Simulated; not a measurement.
# BP (F-43m): Pt_B, q = +1

Wanted: the geometry of Pt_B at charge +1 in BP (F-43m), and the states that it brings. We take a cell of 54 host atoms with 1 B taken out and 1 Pt put in.

Method: plane-wave PAW DFT, r2SCAN; relaxation and single points of a defect supercell at fixed charge in a uniform background.

### 1. The starting structure

The cell holds 54 atoms: 26 B, 27 P and 1 Pt. Its edges and angles: a = 9.623 Å, b = 9.623 Å, c = 9.623 Å, α = 60.0°, β = 60.0°, γ = 60.0°. It derives from BP (space group F-43m). Nearest the centre at fractional (0.667, 0.333, 0.667): Pt47 at 0.00 Å, P22 at 1.96 Å, P40 at 1.96 Å, P24 at 1.96 Å, P28 at 1.96 Å, B41 at 3.21 Å, B35 at 3.21 Å, B29 at 3.21 Å. The cell carries charge +1.

Screening for the image-charge correction: ε∞ = 9.31, ε0 = 9.42, computed on the host (DFPT, PBEsol, on the r2SCAN cell), and a cell off the functional's own equilibrium shifts the ionic part.

The cell's shortest repeat is 9.6 Å.

### 2. Relaxing the atoms, r2SCAN

Each atom starts 0.05 Å or so off its site in a random direction: a symmetric start keeps its symmetry, and would miss off-centre moves and Jahn–Teller distortions. Forces are taken on a 2×2×2 shifted mesh. The cell holds 1 electron fewer than the neutral one, with a uniform background that keeps it neutral on the whole.

Contents of qp1.relax/input.yaml:

```yaml
crystal:
  lattice:
    - [0.0, 6.80455623, 6.80455623]
    - [6.80455623, 0.0, 6.80455623]
    - [6.80455623, 6.80455623, 0.0]
  atoms:
    - { symbol: B, position: [0.0, 0.0, 0.0] }
    - { symbol: P, position: [0.25, 0.25, 0.25] }
    - { symbol: B, position: [0.0, 0.0, 0.33333333] }
    - { symbol: P, position: [0.25, 0.25, 0.58333333] }
    - { symbol: B, position: [0.0, 0.0, 0.66666667] }
    - { symbol: P, position: [0.25, 0.25, 0.91666667] }
    - { symbol: B, position: [0.0, 0.33333333, 0.0] }
    - { symbol: P, position: [0.25, 0.58333333, 0.25] }
    - { symbol: B, position: [0.0, 0.33333333, 0.33333333] }
    - { symbol: P, position: [0.25, 0.58333333, 0.58333333] }
    - { symbol: B, position: [0.0, 0.33333333, 0.66666667] }
    - { symbol: P, position: [0.25, 0.58333333, 0.91666667] }
    - { symbol: B, position: [0.0, 0.66666667, 0.0] }
    - { symbol: P, position: [0.25, 0.91666667, 0.25] }
    - { symbol: B, position: [0.0, 0.66666667, 0.33333333] }
    - { symbol: P, position: [0.25, 0.91666667, 0.58333333] }
    - { symbol: B, position: [0.0, 0.66666667, 0.66666667] }
    - { symbol: P, position: [0.25, 0.91666667, 0.91666667] }
    - { symbol: B, position: [0.33333333, 0.0, 0.0] }
    - { symbol: P, position: [0.58333333, 0.25, 0.25] }
    - { symbol: B, position: [0.33333333, 0.0, 0.33333333] }
    - { symbol: P, position: [0.58333333, 0.25, 0.58333333] }
    - { symbol: B, position: [0.33333333, 0.0, 0.66666667] }
    - { symbol: P, position: [0.58333333, 0.25, 0.91666667] }
    - { symbol: B, position: [0.33333333, 0.33333333, 0.0] }
    - { symbol: P, position: [0.58333333, 0.58333333, 0.25] }
    - { symbol: B, position: [0.33333333, 0.33333333, 0.33333333] }
    - { symbol: P, position: [0.58333333, 0.58333333, 0.58333333] }
    - { symbol: B, position: [0.33333333, 0.33333333, 0.66666667] }
    - { symbol: P, position: [0.58333333, 0.58333333, 0.91666667] }
    - { symbol: B, position: [0.33333333, 0.66666667, 0.0] }
    - { symbol: P, position: [0.58333333, 0.91666667, 0.25] }
    - { symbol: B, position: [0.33333333, 0.66666667, 0.33333333] }
    - { symbol: P, position: [0.58333333, 0.91666667, 0.58333333] }
    - { symbol: B, position: [0.33333333, 0.66666667, 0.66666667] }
    - { symbol: P, position: [0.58333333, 0.91666667, 0.91666667] }
    - { symbol: B, position: [0.66666667, 0.0, 0.0] }
    - { symbol: P, position: [0.91666667, 0.25, 0.25] }
    - { symbol: B, position: [0.66666667, 0.0, 0.33333333] }
    - { symbol: P, position: [0.91666667, 0.25, 0.58333333] }
    - { symbol: B, position: [0.66666667, 0.0, 0.66666667] }
    - { symbol: P, position: [0.91666667, 0.25, 0.91666667] }
    - { symbol: B, position: [0.66666667, 0.33333333, 0.0] }
    - { symbol: P, position: [0.91666667, 0.58333333, 0.25] }
    - { symbol: B, position: [0.66666667, 0.33333333, 0.33333333] }
    - { symbol: P, position: [0.91666667, 0.58333333, 0.58333333] }
    - { symbol: Pt, position: [0.66666667, 0.33333333, 0.66666667] }
    - { symbol: P, position: [0.91666667, 0.58333333, 0.91666667] }
    - { symbol: B, position: [0.66666667, 0.66666667, 0.0] }
    - { symbol: P, position: [0.91666667, 0.91666667, 0.25] }
    - { symbol: B, position: [0.66666667, 0.66666667, 0.33333333] }
    - { symbol: P, position: [0.91666667, 0.91666667, 0.58333333] }
    - { symbol: B, position: [0.66666667, 0.66666667, 0.66666667] }
    - { symbol: P, position: [0.91666667, 0.91666667, 0.91666667] }
  host:
    repeats: [3, 3, 3]
    atoms:
      - { symbol: B, position: [0.0, 0.0, 0.0] }
      - { symbol: P, position: [0.75, 0.75, 0.75] }
total_charge: 1
basis:
  ecutwfc: 500
  xc_grid: 2
hamiltonian:
  xc: r2scan
  pseudopotentials: { kind: paw, paw: { folder: soft_1 } }
kpoints:
  mp_grid: { grid: [2, 2, 2], shift: [0.5, 0.5, 0.5] }
scf:
  occupations: { method: fixed }
  max_iter: 80
output:
  forces: true
  charged_corrections:
    epsilon: 9.31
    static_epsilon: 9.42
    defect_position: [0.666667, 0.333333, 0.666667]
relax:
  f_tol: 0.02
  max_steps: 80
  random_displacement: { amplitude: 0.05, seed: 3087 }
checkpoint:
  write: "../qp1.relax.run"
  compress: false
  write_wavefunctions: true
  write_every: 100000
```

Launch:

```bash
$ dft run input.yaml --threads 4 --pin off --max-ram 7536MiB --backend cpu --events-out ev --progress --plain --runs-dir out
```

Numbers of over 12 decimals in the logs are rounded to 6 here.

The log of the run:

```text
[... repeated set-up lines and file paths are left out, and long positions are rounded to six places ...]
Engine: dft, aarch64-unknown-linux-gnu
Pseudopotentials: kind: paw
Pseudopotential: B, paw, valence charge 3, recommended cutoff 500 eV (meta_gga), soft_1/B.paw
Pseudopotential: P, paw, valence charge 5, recommended cutoff 500 eV (meta_gga), soft_1/P.paw
Pseudopotential: Pt, paw, valence charge 18, recommended cutoff 500 eV (meta_gga), soft_1/Pt.paw
Functional definition: r2SCAN
  parameter k0 = 0.174
  parameter k1 = 0.065
  parameter a1 = 4.9479
  exchange = r2scan_x(k0 = k0, k1 = k1, a1 = a1)
  correlation = r2scan_c
Crystal: 54 atoms, lattice volume = 630.129 Å³
Basis set: ecut = 500 eV, 16049 PW (Γ), exchange–correlation on 144×144×144 points (8 copies of the dense FFT grid, shifted against one another)
Bands: 169, of which v1, the nominal top of the filled ones, is band 115 counted from 1 (114 counted from 0)
Symmetry: 1 space group operations
k-points: 4 of 8 (time reversal used)
Non-local potential: B, projectors of the file, l = 0: 2, l = 1: 2, l = 2: 1
Non-local potential: P, projectors of the file, l = 0: 2, l = 1: 2, l = 2: 1
Non-local potential: Pt, projectors of the file, l = 0: 3, l = 1: 2, l = 2: 2, l = 3: 1
PAW form: soft (Blöchl's): semilocal exchange-correlation on the pseudo side does not see the compensation charge
PAW frozen core: B, regenerated for the run's functional (the file was generated under x = pbe(κ = 0.804, μ = 0.219515), c = pbe(β = 0.066725))
PAW frozen core: P, regenerated for the run's functional (the file was generated under x = pbe(κ = 0.804, μ = 0.219515), c = pbe(β = 0.066725))
PAW frozen core: Pt, regenerated for the run's functional (the file was generated under x = pbe(κ = 0.804, μ = 0.219515), c = pbe(β = 0.066725))
PAW one-centre angular grid: B, 302 points (default); XC on 223 of its mesh's 2233 points in the sphere
PAW one-centre angular grid: P, 302 points (default); XC on 160 Gauss nodes
PAW one-centre angular grid: Pt, 590 points (default); XC on 160 Gauss nodes
Initial density: superposition of atomic densities (chi_scale 0.1, normalization cell, long waves kept (reshape's long-wave potential 0.09 eV rms))
Initial wavefunctions: pseudopotential atomic-orbital guess
Functional: x = r2scan, c = r2scan; τ floored in thin density (d = 2e-4 eV/Å³)
SCF iter   1: F=—  HF=-37145.148202 eV  |F-HF|=—  |Δ(HF+E_count)|=         —  Δρ=9.02e-2  dr2=6.48e1  dr2_τ=5.93e0  ethr=3.10e-3  ⟨swp⟩=5.8  Hψ=2390  notcnv=0  defer=203
preconditioner: auto → Resta (q_TF=auto, 2.306 Å⁻¹)  ε∞=4.6  [insulator: Δε(μ)=0.134 eV  Ē_g=11.608 eV  n_scr=136 (ndim 8)  ℏωp=22.0 eV  f_vac=0.000  ε∞_Penn≈4.6]
SCF iter   2: F=—  HF=-37133.414157 eV  |F-HF|=—  |Δ(HF+E_count)|=    1.17e1  Δρ=4.31e-2  dr2=1.11e1  dr2_τ=8.95e-1  ethr=3.10e-3  ⟨swp⟩=4.0  Hψ=1196  notcnv=0  defer=208
SCF iter   3: F=—  HF=-37132.491441 eV  |F-HF|=—  |Δ(HF+E_count)|=   9.23e-1  Δρ=1.55e-2  dr2=1.69e0  dr2_τ=3.50e-1  ethr=3.10e-3  ⟨swp⟩=3.0  Hψ=1180  notcnv=0  defer=208
SCF iter   4: F=—  HF=-37132.404056 eV  |F-HF|=—  |Δ(HF+E_count)|=   8.74e-2  Δρ=3.70e-3  dr2=1.23e-1  dr2_τ=1.30e-2  ethr=7.34e-4  ⟨swp⟩=3.0  Hψ=841  notcnv=0  defer=208
SCF iter   5: F=—  HF=-37132.414263 eV  |F-HF|=—  |Δ(HF+E_count)|=   1.02e-2  Δρ=9.10e-4  dr2=4.82e-3  dr2_τ=3.27e-4  ethr=5.36e-5  ⟨swp⟩=3.2  Hψ=1080  notcnv=0  defer=208
SCF iter   6: F=—  HF=-37132.416288 eV  |F-HF|=—  |Δ(HF+E_count)|=   2.03e-3  Δρ=2.85e-4  dr2=7.34e-4  dr2_τ=5.91e-5  ethr=2.10e-6  ⟨swp⟩=2.8  Hψ=900  notcnv=0  defer=208
SCF iter   7: F=—  HF=-37132.416293 eV  |F-HF|=—  |Δ(HF+E_count)|=   4.97e-6  Δρ=6.27e-5  dr2=2.61e-5  dr2_τ=2.03e-6  ethr=3.19e-7  ⟨swp⟩=2.0  Hψ=946  notcnv=0  defer=208
SCF iter   8: F=-37132.416294 eV  HF=-37132.416295 eV  |F-HF|=1.35e-6  |Δ(HF+E_count)|=   1.90e-6  Δρ=1.03e-5  dr2=1.76e-6  dr2_τ=1.31e-7  ethr=4.35e-9  ⟨swp⟩=6.0  Hψ=2140  notcnv=0
SCF 1 converged in 8 iterations: F = -37132.416294 eV  dr2 = 1.76e-6
  greatest PAW one-centre occupation: 1.000 electrons in one spin orbital (limit 2), on the Pt atom at site 46 (counted from 0), in its partial waves of l = 0
relax step   1: F+E_penalty+E_count = -37132.41629367 eV  Δ(F+E_penalty+E_count) = +0.000e0 eV  max|allowed force component| = 7.943e0 eV/Å  Δτ_max = 0.0000 Å  (8 SCF iters, dr2 threshold 1.00e-5 eV, accepted)
[... the SCF cycles and remarks between the steps are left out from here to the last step ...]
relax step   2: F+E_penalty+E_count = -37138.25803901 eV  Δ(F+E_penalty+E_count) = -5.842e0 eV  max|allowed force component| = 2.278e0 eV/Å  Δτ_max = 0.1949 Å  (6 SCF iters, dr2 threshold 1.00e-4 eV, accepted)
relax step   3: F+E_penalty+E_count = -37139.33673928 eV  Δ(F+E_penalty+E_count) = -1.079e0 eV  max|allowed force component| = 1.246e-1 eV/Å  Δτ_max = 0.1070 Å  (6 SCF iters, dr2 threshold 1.00e-4 eV, accepted)
relax step   4: F+E_penalty+E_count = -37139.34785909 eV  Δ(F+E_penalty+E_count) = -1.112e-2 eV  max|allowed force component| = 5.666e-2 eV/Å  Δτ_max = 0.0180 Å  (6 SCF iters, dr2 threshold 9.70e-7 eV, accepted)
SCF iter   1: F=—  HF=-37139.345818 eV  |F-HF|=—  |Δ(HF+E_count)|=         —  Δρ=3.39e-4  dr2=4.90e-4  dr2_τ=8.17e-3  ethr=2.33e-6  ⟨swp⟩=6.0  Hψ=1373  notcnv=0  defer=208
SCF iter   2: F=—  HF=-37139.349234 eV  |F-HF|=—  |Δ(HF+E_count)|=   3.42e-3  Δρ=2.23e-4  dr2=1.96e-4  dr2_τ=5.65e-6  ethr=2.13e-7  ⟨swp⟩=3.0  Hψ=1180  notcnv=0  defer=208
SCF iter   3: F=—  HF=-37139.349232 eV  |F-HF|=—  |Δ(HF+E_count)|=   2.04e-6  Δρ=4.43e-5  dr2=2.46e-5  dr2_τ=3.62e-6  ethr=8.54e-8  ⟨swp⟩=2.0  Hψ=945  notcnv=0  defer=208
SCF iter   4: F=—  HF=-37139.348991 eV  |F-HF|=—  |Δ(HF+E_count)|=   2.41e-4  Δρ=1.71e-5  dr2=1.89e-6  dr2_τ=1.02e-7  ethr=1.07e-8  ⟨swp⟩=2.2  Hψ=942  notcnv=0  defer=208
SCF iter   5: F=—  HF=-37139.348991 eV  |F-HF|=—  |Δ(HF+E_count)|=   7.22e-9  Δρ=6.46e-6  dr2=4.12e-7  dr2_τ=3.38e-8  ethr=8.20e-10  ⟨swp⟩=2.0  Hψ=945  notcnv=0  defer=208
SCF iter   6: F=—  HF=-37139.348991 eV  |F-HF|=—  |Δ(HF+E_count)|=   2.37e-8  Δρ=3.41e-6  dr2=1.29e-7  dr2_τ=1.71e-8  ethr=4.35e-11  ⟨swp⟩=6.0  Hψ=2277  notcnv=0
SCF iter   7: F=-37139.348991 eV  HF=-37139.348991 eV  |F-HF|=6.69e-10  |Δ(HF+E_count)|=   1.74e-8  Δρ=6.84e-7  dr2=2.63e-9  dr2_τ=1.83e-10  ethr=4.35e-11  ⟨swp⟩=5.0  Hψ=1998  notcnv=0
SCF 5 converged in 7 iterations: F = -37139.348991 eV  dr2 = 2.63e-9
relax step   5: F+E_penalty+E_count = -37139.34899057 eV  Δ(F+E_penalty+E_count) = -1.131e-3 eV  max|allowed force component| = 1.522e-2 eV/Å  Δτ_max = 0.0072 Å  (7 SCF iters, accepted)
NSCF: frozen V_eff on 4 k-points
the band table was solved once a step of the walk had ended and its energy, with any forces and stress, was formed, with the checks that follow a solve (4097 applications of the Hamiltonian). They found nothing against the state; [...]
iter 1 solved again at ethr=1.15e-12 eV; its pass at ethr=3.10e-3 eV (dr2=2.65e-9 eV) is discarded
SCF iter   1: F=—  HF=-37139.348991 eV  |F-HF|=—  |Δ(HF+E_count)|=         —  Δρ=6.84e-7  dr2=2.64e-9  dr2_τ=1.83e-10  ethr=1.15e-12  ⟨swp⟩=3.0  Hψ=2396  notcnv=0
SCF iter   2: F=-37139.348991 eV  HF=-37139.348991 eV  |F-HF|=4.07e-10  |Δ(HF+E_count)|=  6.04e-10  Δρ=4.18e-7  dr2=9.74e-10  dr2_τ=4.99e-11  ethr=1.15e-12  ⟨swp⟩=3.0  Hψ=1156  notcnv=0
SCF 6 converged in 2 iterations: F = -37139.348991 eV  dr2 = 9.74e-10
NSCF: frozen V_eff on 4 k-points
the band table was solved once a step of the walk had ended and its energy, with any forces and stress, was formed, with the checks that follow a solve (2484 applications of the Hamiltonian). They found nothing against the state; [...]
SCF converged after 2 iterations
Free energy (F): -37139.348991 eV
Harris-Foulkes:  -37139.348991 eV  (|F-HF|=4.07e-10)
Internal energy: -37139.348991 eV  (E = F + TS)
E sigma→0 (E₀):  -37139.348991 eV
Fermi energy:    10.401340 eV
--- Per-component energies (eV) ---
  E_band       = 186.243754
  E_kinetic    = 3810.485548
  E_local      = -4917.335344  (includes V_loc(G=0)·N_el)
  E_nonlocal   = 1246.869019
  E_hartree    = 1849.927062
  E_xc         = -2925.466527
  E_vxc        = -3197.253356  (∫ρ·V_xc dr)
  E_paw        = -26863.752970  (= ΣΔE_a)
  E_vpaw       = -608.003932  (= ΣTr[D̂ρ^β])
  E_aug_tail   = 0.000744  (compensation charges beyond the density's cutoff)
  E_vtau       = 151.626693  (kinetic-family band-sum trace: ∫τ·v_τ [+ j·A + Jᵃ·Aᵃ] dr)
  E_ewald      = -9336.912668
  E_core_change = -3.163855  (= ΣΔE_core)
  E_smearing   = -0.000000  (= −TS)
  E_closure    = -0.000000  (closes the sum)
  E_deformation_potential = 16.723700  (in the stress; not in F)
  Σ components = -37139.348991   (vs F -37139.348991, Δ=0.00e0)
--- Forces (eV/Å), atoms counted from 1 ---
  atom   1  B     -0.00089885    -0.00135273    -0.00139084
  atom   2  P      0.00169313     0.00601755     0.00287327
  [... 19 atoms left out ...]
  atom  22  P      0.01079586     0.00908195    -0.00702257
  [... 1 atom left out ...]
  atom  24  P     -0.01529132    -0.00732789    -0.00546797
  atom  25  B      0.00268341     0.00069094    -0.00158733
  [... 2 atoms left out ...]
  atom  28  P     -0.00143658    -0.00011086    -0.00729329
  atom  29  B     -0.01145148    -0.00380290    -0.00151822
  [... 5 atoms left out ...]
  atom  35  B     -0.00171004     0.00071658    -0.00589609
  [... 4 atoms left out ...]
  atom  40  P      0.00257170     0.00064313    -0.00235100
  atom  41  B     -0.00246341    -0.00802304    -0.00544785
  [... 3 atoms left out ...]
  atom  45  B     -0.00470372    -0.00552690    -0.00121761
  [... 1 atom left out ...]
  atom  47  Pt     0.00817825     0.00434841     0.01227678
  [... 7 atoms left out ...]
  max |Σ_I F_I| component: 4.22e-3 eV/Å
--- Charged-cell corrections in eV (Makov–Payne, q = +1.000 e, ε = 9.420) ---
  F (periodic)     = -37139.348991  (uncorrected; the corrections below are reported, never added to it)
  E_corr1          = +0.257494  (monopole, q²α_M/2εL)
  F Makov-Payne    = -37139.091496  (F + E_corr1; no measured alignment; for a localised charge, not one spread in a band: unchecked)
  no potential alignment in this run, which stands beside a crystal: run the host's input off dft write-host-input, and read the two finished runs by dft place-levels (neither reads a slab, a wire or a sheet, whose cell leaves a vacuum)
--- Band table (eV) ---
  k-point 0: bands = ["-91.6259", "-45.2717", "-45.2502", "-45.2496", [... 161 left out ...] "16.1648", "16.1655", "16.2083", "16.4185"]
  k-point 1: bands = ["-91.6259", "-45.2717", "-45.2502", "-45.2496", [... 161 left out ...] "16.0065", "16.1670", "16.1836", "16.3329"]
  [... further k-points left out ...]
--- Relaxed structure (5 steps of the walk, 5 accepted, 0 SCFs on fresh bases) ---
  F+E_penalty+E_count = -37139.34899057 eV   max|allowed force component| = 1.522e-2 eV/Å
  atoms:
    - { symbol: B, position: [-0.001154, -0.000176, 0.000861] }
    - { symbol: P, position: [0.249466, 0.249327, 0.251606] }
    [... 19 atoms left out ...]
    - { symbol: P, position: [0.573112, 0.241301, 0.574967] }
    [... 1 atom left out ...]
    - { symbol: P, position: [0.569912, 0.238122, 0.951225] }
    - { symbol: B, position: [0.327829, 0.334191, 0.003122] }
    [... 2 atoms left out ...]
    - { symbol: P, position: [0.569974, 0.616982, 0.572018] }
    - { symbol: B, position: [0.329326, 0.334369, 0.668178] }
    [... 5 atoms left out ...]
    - { symbol: B, position: [0.327821, 0.669240, 0.668030] }
    [... 4 atoms left out ...]
    - { symbol: P, position: [0.948762, 0.238154, 0.572009] }
    - { symbol: B, position: [0.666166, -0.002464, 0.668185] }
    [... 3 atoms left out ...]
    - { symbol: B, position: [0.666177, 0.334363, 0.331346] }
    [... 1 atom left out ...]
    - { symbol: Pt, position: [0.667353, 0.335546, 0.669808] }
    [... 7 atoms left out ...]
```

Elapsed: 2.2 min, on 4 threads of Arm Neoverse V2, shared host; peak memory 3.1 GiB; 8.7 min of CPU time.

The steps of the relaxation:

```tsv
step	energy less that of the first step (eV)	largest force component (eV/Å)
1	0.0000	7.9433
2	-5.8417	2.2776
3	-6.9204	0.1246
4	-6.9316	0.0567
5	-6.9327	0.0152
```

The atoms that moved most (Å, from the sites as typed, ahead of the random displacement, the mean shift of all atoms taken out):

```tsv
atom	dx	dy	dz	length
P24	0.147	0.147	-0.165	0.266
P28	0.145	-0.164	0.145	0.263
P40	-0.164	0.145	0.145	0.263
P22	-0.123	-0.123	-0.122	0.212
Pt47	0.030	0.029	0.027	0.050
B35	0.020	-0.025	-0.013	0.034
B37	-0.013	0.020	-0.024	0.034
B25	0.020	-0.013	-0.024	0.034
```

The largest force component ends at 0.0152 eV/Å, within the tolerance of 0.02 eV/Å. The energy fell by 6.93 eV, counted from the randomly displaced start.

Neighbours of Pt47 at the end:

```tsv
atom	distance (Å)
P24	2.212
P40	2.212
P28	2.212
P22	2.226
B43	3.198
B11	3.199
B53	3.199
B25	3.238
B37	3.238
B5	3.240
B35	3.240
B51	3.241
B9	3.241
B41	3.266
B29	3.266
B45	3.268
```

(Part 1 of 2 ends here.)

[Logs are printed without paths, hosts, clocks, repeated set-up lines and the standing remarks that a program may print on its own settings, such as how far it seeks lower states.]

[Hosts, paths, dates, database ids (printed as entryN), source tags and the programs' standing remarks are cut or masked in the printed files.]

[A defect's name tells the site on which it was built; relaxed atoms can leave that site.]

[For some hosts the program warned that the k-mesh of the response run may be too coarse for force constants and the static dielectric constant; such warnings are not shown here.]
